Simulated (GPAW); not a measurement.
# Cost against accuracy in the optics of SnS2 (Berndtite-2T), part 2 of 2

How far do the settings move the optical read-outs of SnS2 (Berndtite-2T)? The cell comes from an older database entry, whose edges can differ from later determinations, mostly by under a per cent.

GPAW 26.7.0; DFT, PBE, plane-wave PAW (GPAW data sets), scalar-relativistic, RPA, optical limit.

So far. Step 6 (Scissors of 1.2 eV): ε∞ goes from 7.23 to 6.07 and the main peak goes from 5.51 to 6.71 eV, at about the same cost with the bands' step included (this step alone took 22 s, against 24 s).

The database entry behind the starting cell differs from later determinations by our own check (c about 0.5 % short), so it need not match the best structure at ambient conditions.

## Step 7: Scissors of 1.6 eV (continued)

The Im ε, E ∥ x has structure finer than the step of the table below, so its rows give means over 0.5 eV, whole bins alone (the curve runs from 0 to 14.0 eV). Peaks (eV: height): base run 4.89: 12.6, 5.51: 13.7; scissors of 1.6 eV 6.49: 12.7, 7.10: 13.7.

The runs together, line E ∥ x. Im ε, E ∥ x against photon energy; means over each step:

```csv
photon energy (eV),base run,scissors of 1.6 eV
0.5,0.0548,0.0190
1.0,0.128,0.0400
1.5,0.283,0.0655
2.0,1.02,0.100
2.5,2.57,0.155
3.0,3.83,0.271
3.5,5.07,0.822
4.0,9.41,2.27
4.5,10.8,3.63
5.0,11.6,4.75
5.5,12.4,8.67
6.0,8.99,10.5
6.5,7.69,12.0
7.0,6.59,12.2
7.5,5.18,9.88
8.0,3.57,7.83
8.5,3.22,6.98
9.0,3.72,5.58
9.5,3.26,3.95
10.0,2.63,3.16
10.5,2.22,3.79
11.0,1.84,3.39
11.5,1.66,2.79
12.0,1.42,2.34
12.5,1.16,1.95
13.0,1.08,1.72
13.5,1.00,1.52
```

ε∞ goes from 7.23 to 5.79 and the main peak goes from 5.51 to 7.11 eV, at about the same cost with the bands' step included (this step alone took 22 s, against 24 s).

## Step 8: Scissors of 2 eV

The gap is opened by hand; the transitions move up and the static response falls.

File df.py:

```python
from gpaw.response.df import DielectricFunction

df = DielectricFunction('full.gpw', frequencies={'type': 'nonlinear', 'domega0': 0.03, 'omega2': 8},
                        ecut=50,
                        eta=0.15,
                        nbands=63,
                        eshift=2.0,
                        txt='df.txt')
for direction in ['x', 'z']:
    df.get_dielectric_function(xc='RPA', direction=direction, filename=f'df_{direction}.csv')
```

On the command line:

```
> OMP_NUM_THREADS=1 python df.py
```

The program printed:

```text
Using integrator: PointIntegrator
NonLinearFrequencyDescriptor(from 0.000 to 63.696 eV, 495 points)
Nonperiodic BCs:  [False False False]
Using integrator: PointIntegrator
NonLinearFrequencyDescriptor(from 0.000 to 63.696 eV, 495 points)
Nonperiodic BCs:  [False False False]

Calculating chi0 body with:
    Ground state adapter containing:
    Number of spins: 1
    Number of kpoints: 720
    Number of irreducible kpoints: 81
    Number of completely occupied states: 13
    Number of partially occupied states: 13

    Linear response parametrization:
    q_c: [0.0, 0.0, 0.0]
[...]
Calculating chi0 optical extensions with:
    Ground state adapter containing:
    Number of spins: 1
    Number of kpoints: 720
    Number of irreducible kpoints: 81
    Number of completely occupied states: 13
    Number of partially occupied states: 13

    Linear response parametrization:
    Number of frequency points: 495
    Planewave cutoff: 50.0
    Number of bands: 63
    Number of planewaves: 55
    Broadening (eta): 0.15
Integrating chi0 head and wings.

Symmetries of q_c:
    Direct symmetries (Uq -> q): 12
    Indirect symmetries (TUq -> q): 0
In total 12 allowed symmetries.

81 groups of equivalent kpoints. 88.75% reduction.

Integral kind: spectral function wings
```

Run time: 22 s. Hardware: 1 thread of Arm Neoverse V2, shared host; peak memory 0.3 GiB.

This step gave:

| Quantity | Value |
| --- | --- |
| electronic dielectric constant ε∞, mean over x, y and z (by symmetry where fewer were run) | 5.542 |
| main peak of Im epsilon, first axis | 7.510 eV |

The Im ε, E ∥ x has structure finer than the step of the table below, so its rows give means over 0.5 eV, whole bins alone (the curve runs from 0 to 14.0 eV). Peaks (eV: height): base run 4.89: 12.6, 5.51: 13.7; scissors of 2 eV 6.87: 12.6, 7.50: 13.7.

The runs together, line E ∥ x. The Im ε, E ∥ x by photon energy; means over each step:

```
photon energy (eV)  base run  scissors of 2 eV
               0.5    0.0548            0.0156
               1.0     0.128            0.0325
               1.5     0.283            0.0524
               2.0      1.02            0.0779
               2.5      2.57             0.114
               3.0      3.83             0.175
               3.5      5.07             0.322
               4.0      9.41              1.06
               4.5      10.8              2.60
               5.0      11.6              3.87
               5.5      12.4              5.13
               6.0      8.99              9.48
               6.5      7.69              10.9
               7.0      6.59              11.7
               7.5      5.18              12.5
               8.0      3.57              9.10
               8.5      3.22              7.80
               9.0      3.72              6.72
               9.5      3.26              5.30
              10.0      2.63              3.64
              10.5      2.22              3.27
              11.0      1.84              3.78
              11.5      1.66              3.31
              12.0      1.42              2.69
              12.5      1.16              2.27
              13.0      1.08              1.89
              13.5      1.00              1.70
```

ε∞ goes from 7.23 to 5.54 and the main peak goes from 5.51 to 7.51 eV, at about the same cost with the bands' step included (this step alone took 22 s, against 24 s).

## Step 9: Runs side by side

Times include the step that made the bands; memory is that of the last step alone.

Times are for 1 thread of Arm Neoverse V2, shared host. The runs compared:

```csv
no.,run,"electronic dielectric constant ε∞, mean over x, y and z (by symmetry where fewer were run)","main peak of Im epsilon, first axis (eV)",time,memory (GiB)
1,"dielectric function, RPA",7.233,5.510,4.2 min,0.3
2,scissors of 0.4 eV,6.779,5.911,4.2 min,0.31
3,scissors of 0.8 eV,6.399,6.309,4.2 min,0.3
4,scissors of 1.2 eV,6.073,6.712,4.2 min,0.31
5,scissors of 1.6 eV,5.790,7.109,4.2 min,0.31
6,scissors of 2 eV,5.542,7.510,4.2 min,0.3
```

## Step 10: Results

| Property | Result |
| --- | --- |
| electronic dielectric constant ε∞, mean over x, y and z (by symmetry where fewer were run) (RPA) | 7.23 |
| main peak of Im epsilon, first axis | 5.51 eV |

In words: ε∞ moves most in “scissors of 2 eV” (-23 %), “scissors of 1.6 eV” (-20 %) and “scissors of 1.2 eV” (-16 %). On the mesh the gap is 1.47 eV and the least direct gap 1.96 eV, so on this mesh the band edges lie at different points. Across the runs of step 9 the electronic dielectric constant ε∞, mean over x, y and z (by symmetry where fewer were run) runs from 5.54 (scissors of 2 eV) to 7.23 (dielectric function, RPA). Excitons and phonon-assisted transitions are missing; PBE gaps are as a rule too small, which pulls the onset down and ε∞ up. Spin-orbit coupling is left out although heavy atoms are present. The sum runs over mesh points, so small or evenly spaced maxima can still be ripples of the mesh.

[Machine, clock and banner lines and Python warnings are left out of the logs.]

[Logs are printed without paths, hosts, clocks, repeated set-up lines and the standing remarks that a program may print on its own settings, such as how far it seeks lower states.]

[Hosts, paths, dates, database ids (printed as entryN), source tags and the programs' standing remarks are cut or masked in the printed files.]
